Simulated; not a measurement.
**In_Mg (−1) in a 72-atom cell of MgF2 (P4_2/mnm)**

Wanted: the geometry of In_Mg at charge −1 in MgF2 (P4_2/mnm), and the states that it brings. We take a cell of 72 host atoms with 1 Mg taken out and 1 In put in.

Program: an electronic-structure code. Level of theory: plane-wave PAW DFT, PBEsol; relaxation and single points of a defect supercell at fixed charge in a uniform background. Results are calculated unless marked as measured.

## 1. The structure

The cell holds 72 atoms: 23 Mg, 48 F and 1 In. Cell: a = 9.279 Å, b = 9.279 Å, c = 9.191 Å, α = 90.0°, β = 90.0°, γ = 90.0°. It derives from MgF2 (space group P4_2/mnm). Nearest the centre at fractional (0.500, 0.500, 0.667): In68 at 0.00 Å, F15 at 1.99 Å, F71 at 1.99 Å, F28 at 2.00 Å, F54 at 2.00 Å, F34 at 2.00 Å, F48 at 2.00 Å, Mg62 at 3.06 Å. The cell carries charge −1.

The host's dielectric constants go in as inputs: (2.03, 2.03, 2.06) for the electrons alone, (5.73, 5.73, 4.84) with the ions, from a response run on this crystal (DFPT, PBEsol) at that run's own cell.

The cell's shortest repeat is 9.2 Å.

## 2. Geometry, PBEsol

Each atom starts 0.05 Å or so off its site in a random direction: a symmetric start keeps its symmetry, and would miss off-centre moves and Jahn–Teller distortions. Forces are taken at one point at (¼, ¼, ¼). The cell holds 1 electron more than the neutral one, with a uniform background that keeps it neutral on the whole.

qm1.relax/input.yaml reads:

```yaml
crystal:
  lattice:
    - [9.27873723, 0.0, 0.0]
    - [0.0, 9.27873723, 0.0]
    - [0.0, 0.0, 9.19092355]
  atoms:
    - { symbol: Mg, position: [0.25, 0.25, 0.16666667] }
    - { symbol: Mg, position: [0.0, 0.0, 0.0] }
    - { symbol: F, position: [0.34826869, 0.34826869, 0.0] }
    - { symbol: F, position: [0.40173131, 0.09826869, 0.16666667] }
    - { symbol: F, position: [0.15173131, 0.15173131, 0.0] }
    - { symbol: F, position: [0.09826869, 0.40173131, 0.16666667] }
    - { symbol: Mg, position: [0.25, 0.25, 0.5] }
    - { symbol: Mg, position: [0.0, 0.0, 0.33333333] }
    - { symbol: F, position: [0.34826869, 0.34826869, 0.33333333] }
    - { symbol: F, position: [0.40173131, 0.09826869, 0.5] }
    - { symbol: F, position: [0.15173131, 0.15173131, 0.33333333] }
    - { symbol: F, position: [0.09826869, 0.40173131, 0.5] }
    - { symbol: Mg, position: [0.25, 0.25, 0.83333333] }
    - { symbol: Mg, position: [0.0, 0.0, 0.66666667] }
    - { symbol: F, position: [0.34826869, 0.34826869, 0.66666667] }
    - { symbol: F, position: [0.40173131, 0.09826869, 0.83333333] }
    - { symbol: F, position: [0.15173131, 0.15173131, 0.66666667] }
    - { symbol: F, position: [0.09826869, 0.40173131, 0.83333333] }
    - { symbol: Mg, position: [0.25, 0.75, 0.16666667] }
    - { symbol: Mg, position: [0.0, 0.5, 0.0] }
    - { symbol: F, position: [0.34826869, 0.84826869, 0.0] }
    - { symbol: F, position: [0.40173131, 0.59826869, 0.16666667] }
    - { symbol: F, position: [0.15173131, 0.65173131, 0.0] }
    - { symbol: F, position: [0.09826869, 0.90173131, 0.16666667] }
    - { symbol: Mg, position: [0.25, 0.75, 0.5] }
    - { symbol: Mg, position: [0.0, 0.5, 0.33333333] }
    - { symbol: F, position: [0.34826869, 0.84826869, 0.33333333] }
    - { symbol: F, position: [0.40173131, 0.59826869, 0.5] }
    - { symbol: F, position: [0.15173131, 0.65173131, 0.33333333] }
    - { symbol: F, position: [0.09826869, 0.90173131, 0.5] }
    - { symbol: Mg, position: [0.25, 0.75, 0.83333333] }
    - { symbol: Mg, position: [0.0, 0.5, 0.66666667] }
    - { symbol: F, position: [0.34826869, 0.84826869, 0.66666667] }
    - { symbol: F, position: [0.40173131, 0.59826869, 0.83333333] }
    - { symbol: F, position: [0.15173131, 0.65173131, 0.66666667] }
    - { symbol: F, position: [0.09826869, 0.90173131, 0.83333333] }
    - { symbol: Mg, position: [0.75, 0.25, 0.16666667] }
    - { symbol: Mg, position: [0.5, 0.0, 0.0] }
    - { symbol: F, position: [0.84826869, 0.34826869, 0.0] }
    - { symbol: F, position: [0.90173131, 0.09826869, 0.16666667] }
    - { symbol: F, position: [0.65173131, 0.15173131, 0.0] }
    - { symbol: F, position: [0.59826869, 0.40173131, 0.16666667] }
    - { symbol: Mg, position: [0.75, 0.25, 0.5] }
    - { symbol: Mg, position: [0.5, 0.0, 0.33333333] }
    - { symbol: F, position: [0.84826869, 0.34826869, 0.33333333] }
    - { symbol: F, position: [0.90173131, 0.09826869, 0.5] }
    - { symbol: F, position: [0.65173131, 0.15173131, 0.33333333] }
    - { symbol: F, position: [0.59826869, 0.40173131, 0.5] }
    - { symbol: Mg, position: [0.75, 0.25, 0.83333333] }
    - { symbol: Mg, position: [0.5, 0.0, 0.66666667] }
    - { symbol: F, position: [0.84826869, 0.34826869, 0.66666667] }
    - { symbol: F, position: [0.90173131, 0.09826869, 0.83333333] }
    - { symbol: F, position: [0.65173131, 0.15173131, 0.66666667] }
    - { symbol: F, position: [0.59826869, 0.40173131, 0.83333333] }
    - { symbol: Mg, position: [0.75, 0.75, 0.16666667] }
    - { symbol: Mg, position: [0.5, 0.5, 0.0] }
    - { symbol: F, position: [0.84826869, 0.84826869, 0.0] }
    - { symbol: F, position: [0.90173131, 0.59826869, 0.16666667] }
    - { symbol: F, position: [0.65173131, 0.65173131, 0.0] }
    - { symbol: F, position: [0.59826869, 0.90173131, 0.16666667] }
    - { symbol: Mg, position: [0.75, 0.75, 0.5] }
    - { symbol: Mg, position: [0.5, 0.5, 0.33333333] }
    - { symbol: F, position: [0.84826869, 0.84826869, 0.33333333] }
    - { symbol: F, position: [0.90173131, 0.59826869, 0.5] }
    - { symbol: F, position: [0.65173131, 0.65173131, 0.33333333] }
    - { symbol: F, position: [0.59826869, 0.90173131, 0.5] }
    - { symbol: Mg, position: [0.75, 0.75, 0.83333333] }
    - { symbol: In, position: [0.5, 0.5, 0.66666667] }
    - { symbol: F, position: [0.84826869, 0.84826869, 0.66666667] }
    - { symbol: F, position: [0.90173131, 0.59826869, 0.83333333] }
    - { symbol: F, position: [0.65173131, 0.65173131, 0.66666667] }
    - { symbol: F, position: [0.59826869, 0.90173131, 0.83333333] }
  host:
    repeats: [2, 2, 3]
    atoms:
      - { symbol: Mg, position: [0.5, 0.5, 0.5] }
      - { symbol: Mg, position: [0.0, 0.0, 0.0] }
      - { symbol: F, position: [0.69653738, 0.69653738, 0.0] }
      - { symbol: F, position: [0.80346262, 0.19653738, 0.5] }
      - { symbol: F, position: [0.30346262, 0.30346262, 0.0] }
      - { symbol: F, position: [0.19653738, 0.80346262, 0.5] }
total_charge: -1
basis:
  ecutwfc: 420
  xc_grid: 2
hamiltonian:
  xc: pbesol
  pseudopotentials: { kind: paw, paw: { folder: soft_1 }, xc_functional: pbe }
kpoints:
  mp_grid: { grid: [1, 1, 1], shift: [0.25, 0.25, 0.25] }
scf:
  occupations: { method: fixed }
  max_iter: 60
output:
  forces: true
  charged_corrections:
    epsilon: [2.03, 2.03, 2.06]
    static_epsilon: [5.73, 5.73, 4.84]
    defect_position: [0.5, 0.5, 0.666667]
relax:
  f_tol: 0.02
  max_steps: 80
  random_displacement: { amplitude: 0.05, seed: 4333 }
checkpoint:
  write: "../qm1.relax.run"
  compress: false
  write_wavefunctions: true
  write_every: 100000
```

The run is started by

```
$ dft run input.yaml --threads 4 --pin off --max-ram 7536MiB --backend cpu --events-out ev --progress --plain --runs-dir out
```

Numbers of over 12 decimals in the logs are rounded to 6 here.

Output:

```text
[... repeated set-up lines and file paths are left out, and long positions are rounded to six places ...]
Engine: dft, aarch64-unknown-linux-gnu
Pseudopotentials: kind: paw
Pseudopotential: Mg, paw, valence charge 10, recommended cutoff 420 eV (normal), soft_1/Mg.paw
Pseudopotential: F, paw, valence charge 7, recommended cutoff 420 eV (normal), soft_1/F.paw
Pseudopotential: In, paw, valence charge 13, recommended cutoff 420 eV (normal), soft_1/In.paw
Functional definition: PBEsol
  exchange = pbesol_x
  correlation = pbesol_c
Crystal: 72 atoms, lattice volume = 791.292 Å³
Basis set: ecut = 420 eV, 15483 PW (Γ), exchange–correlation on 128×128×128 points (8 copies of the dense FFT grid, shifted against one another)
Bands: 362, of which v1, the nominal top of the filled ones, is band 290 counted from 1 (289 counted from 0)
Symmetry: 1 space group operations
k-points: 1
Non-local potential: Mg, projectors of the file, l = 0: 3, l = 1: 2, l = 2: 1
Non-local potential: F, projectors of the file, l = 0: 2, l = 1: 2, l = 2: 1
Non-local potential: In, projectors of the file, l = 0: 2, l = 1: 2, l = 2: 2, l = 3: 1
PAW form: soft (Blöchl's): semilocal exchange-correlation on the pseudo side does not see the compensation charge
PAW frozen core: Mg, regenerated for the run's functional, and the local potential with it (the file was generated under x = pbe(κ = 0.804, μ = 0.219515), c = pbe(β = 0.066725))
PAW frozen core: F, regenerated for the run's functional, and the local potential with it (the file was generated under x = pbe(κ = 0.804, μ = 0.219515), c = pbe(β = 0.066725))
PAW frozen core: In, regenerated for the run's functional, and the local potential with it (the file was generated under x = pbe(κ = 0.804, μ = 0.219515), c = pbe(β = 0.066725))
PAW one-centre angular grid: Mg, 110 points (default); XC on 64 Gauss nodes
PAW one-centre angular grid: F, 110 points (default); XC on 64 Gauss nodes
PAW one-centre angular grid: In, 590 points (default); XC on 64 Gauss nodes
Initial density: superposition of atomic densities (chi_scale 0.1, normalization cell, long waves kept (reshape's long-wave potential 0.21 eV rms))
Initial wavefunctions: pseudopotential atomic-orbital guess
Functional: x = pbesol(κ = 0.804, μ = 0.123457), c = pbesol(β = 0.046)
SCF iter   1: F=—  HF=-88052.736813 eV  |F-HF|=—  |Δ(HF+E_count)|=         —  Δρ=1.17e-1  dr2=7.52e1  ethr=3.10e-3  ⟨swp⟩=5.0  Hψ=1074  notcnv=0  defer=69
preconditioner: auto → Resta (q_TF=auto, 2.591 Å⁻¹)  ε∞=3.6  [insulator: Δε(μ)=1.233 eV  Ē_g=14.223 eV  n_scr=250 (ndim 8)  ℏωp=22.9 eV  f_vac=0.004  ε∞_Penn≈3.6]
SCF iter   2: F=—  HF=-88030.001403 eV  |F-HF|=—  |Δ(HF+E_count)|=    2.27e1  Δρ=4.65e-2  dr2=1.50e1  ethr=3.10e-3  ⟨swp⟩=3.0  Hψ=661  notcnv=0  defer=69
SCF iter   3: F=—  HF=-88026.971847 eV  |F-HF|=—  |Δ(HF+E_count)|=    3.03e0  Δρ=1.85e-2  dr2=3.13e0  ethr=2.58e-3  ⟨swp⟩=2.0  Hψ=539  notcnv=0  defer=68
SCF iter   4: F=—  HF=-88026.152331 eV  |F-HF|=—  |Δ(HF+E_count)|=   8.20e-1  Δρ=4.26e-3  dr2=1.73e-1  ethr=5.40e-4  ⟨swp⟩=2.0  Hψ=564  notcnv=0  defer=70
SCF iter   5: F=—  HF=-88026.147320 eV  |F-HF|=—  |Δ(HF+E_count)|=   5.01e-3  Δρ=1.64e-3  dr2=1.61e-2  ethr=2.98e-5  ⟨swp⟩=2.0  Hψ=537  notcnv=0  defer=70
SCF iter   6: F=—  HF=-88026.155320 eV  |F-HF|=—  |Δ(HF+E_count)|=   8.00e-3  Δρ=1.04e-3  dr2=5.07e-3  ethr=2.78e-6  ⟨swp⟩=2.0  Hψ=494  notcnv=0  defer=70
SCF iter   7: F=—  HF=-88026.157146 eV  |F-HF|=—  |Δ(HF+E_count)|=   1.83e-3  Δρ=2.39e-4  dr2=4.67e-4  ethr=8.74e-7  ⟨swp⟩=2.0  Hψ=494  notcnv=0  defer=70
SCF iter   8: F=—  HF=-88026.157306 eV  |F-HF|=—  |Δ(HF+E_count)|=   1.60e-4  Δρ=7.87e-5  dr2=3.91e-5  ethr=8.06e-8  ⟨swp⟩=2.0  Hψ=492  notcnv=0  defer=70
SCF iter   9: F=-88026.157360 eV  HF=-88026.157363 eV  |F-HF|=2.63e-6  |Δ(HF+E_count)|=   5.69e-5  Δρ=3.73e-5  dr2=6.73e-6  ethr=1.72e-9  ⟨swp⟩=4.0  Hψ=1143  notcnv=0
SCF 1 converged in 9 iterations: F = -88026.157360 eV  dr2 = 6.73e-6
  greatest PAW one-centre occupation: 1.000 electrons in one spin orbital (limit 2), on the Mg atom at site 66 (counted from 0), in its partial waves of l = 0
relax step   1: F+E_penalty+E_count = -88026.15736023 eV  Δ(F+E_penalty+E_count) = +0.000e0 eV  max|allowed force component| = 3.289e0 eV/Å  Δτ_max = 0.0000 Å  (9 SCF iters, dr2 threshold 1.00e-5 eV, accepted)
[... the SCF cycles and remarks between the steps are left out from here to the last step ...]
relax step   2: F+E_penalty+E_count = -88028.60203015 eV  Δ(F+E_penalty+E_count) = -2.445e0 eV  max|allowed force component| = 1.959e0 eV/Å  Δτ_max = 0.1336 Å  (6 SCF iters, dr2 threshold 1.00e-4 eV, accepted)
relax step   3: F+E_penalty+E_count = -88030.61913650 eV  Δ(F+E_penalty+E_count) = -2.017e0 eV  max|allowed force component| = 8.899e-1 eV/Å  Δτ_max = 0.1949 Å  (6 SCF iters, dr2 threshold 1.00e-4 eV, accepted)
relax step   4: F+E_penalty+E_count = -88031.02667645 eV  Δ(F+E_penalty+E_count) = -4.075e-1 eV  max|allowed force component| = 7.895e-1 eV/Å  Δτ_max = 0.2000 Å  (6 SCF iters, dr2 threshold 1.00e-4 eV, accepted)
relax step   5: F+E_penalty+E_count = -88031.14962444 eV  Δ(F+E_penalty+E_count) = -1.229e-1 eV  max|allowed force component| = 1.274e-1 eV/Å  Δτ_max = 0.2000 Å  (5 SCF iters, dr2 threshold 1.00e-4 eV, accepted)
relax step   6: F+E_penalty+E_count = -88031.18568247 eV  Δ(F+E_penalty+E_count) = -3.606e-2 eV  max|allowed force component| = 8.103e-2 eV/Å  Δτ_max = 0.2000 Å  (8 SCF iters, dr2 threshold 1.01e-6 eV, accepted)
relax step   7: F+E_penalty+E_count = -88031.18946794 eV  Δ(F+E_penalty+E_count) = -3.785e-3 eV  max|allowed force component| = 1.196e-2 eV/Å  Δτ_max = 0.0364 Å  (6 SCF iters, dr2 threshold 4.10e-7 eV, accepted)
iter 1 solved again at ethr=3.97e-11 eV; its pass at ethr=3.10e-3 eV (dr2=2.30e-7 eV) is discarded
SCF iter   1: F=—  HF=-88031.189483 eV  |F-HF|=—  |Δ(HF+E_count)|=         —  Δρ=6.98e-6  dr2=2.33e-7  ethr=3.97e-11  ⟨swp⟩=1.0  Hψ=883  notcnv=0  defer=65
SCF iter   2: F=-88031.189468 eV  HF=-88031.189468 eV  |F-HF|=1.03e-8  |Δ(HF+E_count)|=   1.54e-5  Δρ=2.06e-6  dr2=2.90e-8  ethr=1.72e-11  ⟨swp⟩=3.0  Hψ=1245  notcnv=0
SCF 8 converged in 2 iterations: F = -88031.189468 eV  dr2 = 2.90e-8
relax step   8: F+E_penalty+E_count = -88031.18946805 eV  Δ(F+E_penalty+E_count) = -1.036e-7 eV  max|allowed force component| = 1.197e-2 eV/Å  Δτ_max = 0.0000 Å  (2 SCF iters, accepted)
NSCF: frozen V_eff on 1 k-points
the band table was solved once a step of the walk had ended and its energy, with any forces and stress, was formed, with the checks that follow a solve (1490 applications of the Hamiltonian). They found nothing against the state; [...]
SCF converged after 2 iterations
Free energy (F): -88031.189468 eV
Harris-Foulkes:  -88031.189468 eV  (|F-HF|=1.03e-8)
Internal energy: -88031.189468 eV  (E = F + TS)
E sigma→0 (E₀):  -88031.189468 eV
Fermi energy:    6.880740 eV
--- Per-component energies (eV) ---
  E_band       = -9484.208383
  E_kinetic    = 11417.185507
  E_local      = -65745.658589  (includes V_loc(G=0)·N_el)
  E_nonlocal   = 9025.928786
  E_hartree    = 23094.362986
  E_xc         = -4437.431495
  E_vxc        = -5637.987074  (∫ρ·V_xc dr)
  E_paw        = -20315.818306  (= ΣΔE_a)
  E_vpaw       = -4732.430351  (= ΣTr[D̂ρ^β])
  E_aug_tail   = 0.029245  (compensation charges beyond the density's cutoff)
  E_ewald      = -41073.414586
  E_core_change = 3.626985  (= ΣΔE_core)
  E_smearing   = -0.000000  (= −TS)
  E_closure    = 0.000000  (closes the sum)
  E_deformation_potential = -13.051045  (in the stress; not in F)
  Σ components = -88031.189468   (vs F -88031.189468, Δ=0.00e0)
--- Forces (eV/Å), atoms counted from 1 ---
  atom   1  Mg    -0.00395409    -0.00439237     0.00052532
  atom   2  Mg    -0.00133186     0.00181248    -0.00658053
  [... 12 atoms left out ...]
  atom  15  F     -0.00314524     0.00064508     0.00032046
  [... 12 atoms left out ...]
  atom  28  F      0.00398230    -0.00427057     0.00010194
  [... 5 atoms left out ...]
  atom  34  F      0.00529131    -0.00578172    -0.00044382
  atom  35  F      0.00517936    -0.00101044     0.00030357
  [... 12 atoms left out ...]
  atom  48  F     -0.00271336     0.00441411     0.00080717
  [... 5 atoms left out ...]
  atom  54  F     -0.00261568     0.00330094    -0.00106278
  [... 1 atom left out ...]
  atom  56  Mg    -0.00118790     0.00101006     0.00867118
  [... 5 atoms left out ...]
  atom  62  Mg    -0.00160853     0.00084588    -0.00972368
  [... 5 atoms left out ...]
  atom  68  In    -0.00714562     0.00274037     0.00012108
  [... 2 atoms left out ...]
  atom  71  F     -0.00023682     0.00481194     0.00037310
  [... 1 atom left out ...]
  max |Σ_I F_I| component: 2.13e-5 eV/Å
--- Charged-cell corrections in eV (Makov–Payne, q = -1.000 e, ε = [5.730, 5.730, 4.840]) ---
  F (periodic)     = -88031.189468  (uncorrected; the corrections below are reported, never added to it)
  E_corr1          = +0.406973  (monopole, q²α_M/2ε̄L, of the cell on which ε is isotropic)
  F Makov-Payne    = -88030.782495  (F + E_corr1; no measured alignment; for a localised charge, not one spread in a band: unchecked)
  no potential alignment in this run, which stands beside a crystal: run the host's input off dft write-host-input, and read the two finished runs by dft place-levels (neither reads a slab, a wire or a sheet, whose cell leaves a vacuum)
--- Band table (eV) ---
  k-point 0: bands = ["-68.2238", "-68.2231", "-68.1422", "-68.1409", [... 354 left out ...] "18.0443", "18.0787", "18.0997", "18.1472"]
--- Relaxed structure (8 steps of the walk, 8 accepted, 0 SCFs on fresh bases) ---
  F+E_penalty+E_count = -88031.18946805 eV   max|allowed force component| = 1.197e-2 eV/Å
  atoms:
    - { symbol: Mg, position: [0.248939, 0.253731, 0.166795] }
    - { symbol: Mg, position: [0.001077, -0.000389, 0.001905] }
    [... 12 atoms left out ...]
    - { symbol: F, position: [0.309720, 0.349289, 0.666772] }
    [... 12 atoms left out ...]
    - { symbol: F, position: [0.393475, 0.607544, 0.475763] }
    [... 5 atoms left out ...]
    - { symbol: F, position: [0.393392, 0.607512, 0.857886] }
    - { symbol: F, position: [0.148838, 0.654529, 0.666773] }
    [... 12 atoms left out ...]
    - { symbol: F, position: [0.619768, 0.382272, 0.441251] }
    [... 5 atoms left out ...]
    - { symbol: F, position: [0.619717, 0.382230, 0.892399] }
    [... 1 atom left out ...]
    - { symbol: Mg, position: [0.497566, 0.503240, 0.005008] }
    [... 5 atoms left out ...]
    - { symbol: Mg, position: [0.497583, 0.503244, 0.328633] }
    [... 5 atoms left out ...]
    - { symbol: In, position: [0.528986, 0.471049, 0.666819] }
    [... 2 atoms left out ...]
    - { symbol: F, position: [0.651645, 0.689906, 0.666795] }
    [... 1 atom left out ...]
```

Wall time 1.7 min (4 threads of Arm Neoverse V1, shared host); peak memory 1.8 GiB.

Relaxation path:

```csv
step,energy less that of the first step (eV),largest force component (eV/Å)
1,0.0000,3.2886
2,-2.4447,1.9594
3,-4.4618,0.8899
4,-4.8693,0.7895
5,-4.9923,0.1274
6,-5.0283,0.0810
7,-5.0321,0.0120
8,-5.0321,0.0120
```

The atoms that moved most (Å, from the sites as typed, ahead of the random displacement, the mean shift of all atoms taken out):

```csv
atom,dx,dy,dz,length
F54,0.196,-0.185,0.542,0.605
F48,0.197,-0.184,-0.541,0.605
In68,0.266,-0.272,0.000,0.381
F15,-0.361,0.006,0.000,0.361
F71,-0.004,0.350,0.000,0.350
F34,-0.080,0.082,0.225,0.252
F28,-0.079,0.082,-0.224,0.251
F45,0.147,-0.110,-0.054,0.192
```

The largest force component ends at 0.0120 eV/Å, within the tolerance of 0.02 eV/Å. The energy fell by 5.03 eV, counted from the randomly displaced start.

Neighbours of In68 at the end:

```csv
atom,distance (Å)
F15,2.327
F71,2.328
F48,2.385
F54,2.385
F28,2.504
F34,2.504
Mg62,3.136
Mg56,3.136
```

[end of part 1 of 2]

[Logs are printed without paths, hosts, clocks, repeated set-up lines and the standing remarks that a program may print on its own settings, such as how far it seeks lower states.]

[Hosts, paths, dates, database ids (printed as entryN), source tags and the programs' standing remarks are cut or masked in the printed files.]

[A defect's name tells the site on which it was built; relaxed atoms can leave that site.]

[For some hosts the program warned that the k-mesh of the response run may be too coarse for force constants and the static dielectric constant; such warnings are not shown here.]
